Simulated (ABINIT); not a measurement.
Related calculations, starting from BaTiO3 (P4mm).

The structure is tetragonal, space group P4mm (No. 99). The conventional cell has a = 3.990 Å, b = 3.990 Å, c = 4.023 Å, α = 90.00°, β = 90.00°, γ = 90.00°. Nearest to Ba lie 12 O at 2.79 to 2.88 Å. Ti has 6 O at 1.85 to 2.17 Å nearest. Nearest to O lie 2 Ti at 1.85 to 2.17 Å and 4 Ba at 2.82 Å. Nearest to O lie 2 Ti at 2.00 Å and 4 Ba at 2.79 to 2.88 Å. Farther neighbours and most contacts between anions are not listed.

```xyz
5
Lattice="3.9905 0.0000 0.0000 0.0000 3.9905 0.0000 0.0000 0.0000 4.0230" Properties=species:S:1:pos:R:3 pbc="T T T"
Ba    0.0000    0.0000    0.0171
Ti    1.9952    1.9952    2.0874
O     1.9952    1.9952    3.9363
O     1.9952    0.0000    1.9621
O     0.0000    1.9952    1.9621
```

Geometry: measured (diffraction), ions relaxed with PBE. The runs that relaxed it are not among those shown. Spin-orbit coupling is left out unless a run names it.

Gaps on the mesh. One mesh (4×4×4), Godby-Needs plasmon pole, bands up to a fixed energy, so that their count changes with the cell; hydrostatic strain per length. The ions were relaxed in each strained cell. Program: ABINIT 10.8.3.

```tsv
run	strain (%)	PBE gap (eV)	G0W0 gap (eV)
-2 %	-2	1.938	3.435
-1 %	-1	1.895	3.396
+0 %	0	1.854	3.362
+2 %	2	1.777	3.279
```

Question: Fit the last column against the strain by a parabola and predict the withheld run, +1 % (strain = 1). How good is the prediction?

A parabola y = a + b x + c x² by least squares on 4 rows; the slopes between neighbouring rows, -0.0390, -0.0340 and -0.0415 eV per %, rise and fall, which is numerical noise more than curvature, so slope and curvature are rough.

G0W0: 3.360 −0.0387 x −0.00091 x² eV, with an r.m.s. residual of 0.001 eV. It predicts 3.321 eV; the run gave 3.319 eV, a miss of −0.002 eV, 1 % of the range of the series. The prediction is good.

At zero strain the slopes are −40 (PBE) and −39 (G0W0) meV per %. A change of 1 % in length is 3 % in volume, so the volume deformation potential of this gap is -1.29 eV in G0W0.

Limits: not at the basis limit; no spin-orbit coupling; coarse k mesh.

Wall times in the study that this comes from, which may hold more runs than are used here (ABINIT, PBE, BaTiO3, 5 atoms, cutoff 38 Ha), all on 8 MPI ranks of Arm Neoverse N1, shared host:

| run | k-mesh | bands | screening cutoff | frequencies | runs | wall time |
| --- | --- | --- | --- | --- | --- | --- |
| SCF | 6×6×6 | – | – | – | 5 | 71 s to 1.7 min each |
| states at fixed density | 4×4×4 | 125 to 138 | – | – | 5 | 7.8 to 12 min each |
| screening | 4×4×4 | 117 to 130 | 4.8 Ha | plasmon pole | 5 | 4.3 to 5.8 min each |
| G0W0 self-energy | 4×4×4 | 117 to 130 | 4.8 Ha | plasmon pole | 5 | 20 to 29 s each |

Each time is that of one step. Some steps read the files of earlier runs, which need not all be listed here.

[Paths, hosts, dates, memory and timing lines, banners, echoed tables and standing remarks are left out of the program output.]

[Logs are printed without paths, hosts, clocks, repeated set-up lines and the standing remarks that a program may print on its own settings, such as how far it seeks lower states.]

[Runs of the session that timed out or met a known fault of the program may be left out.]

[Hosts, paths, dates, database ids (printed as entryN), source tags and the programs' standing remarks are cut or masked in the printed files.]

[G0W0 gaps are taken among the corrected bands and points alone; a level outside them can change the order at an edge.]

[Where the unnamed code stands beside ABINIT at settings called matched, ABINIT's density can come from a denser mesh and the files from another edition; pairs whose starting gaps differed by over 0.03 eV were left out, so agreement reads better than it is.]
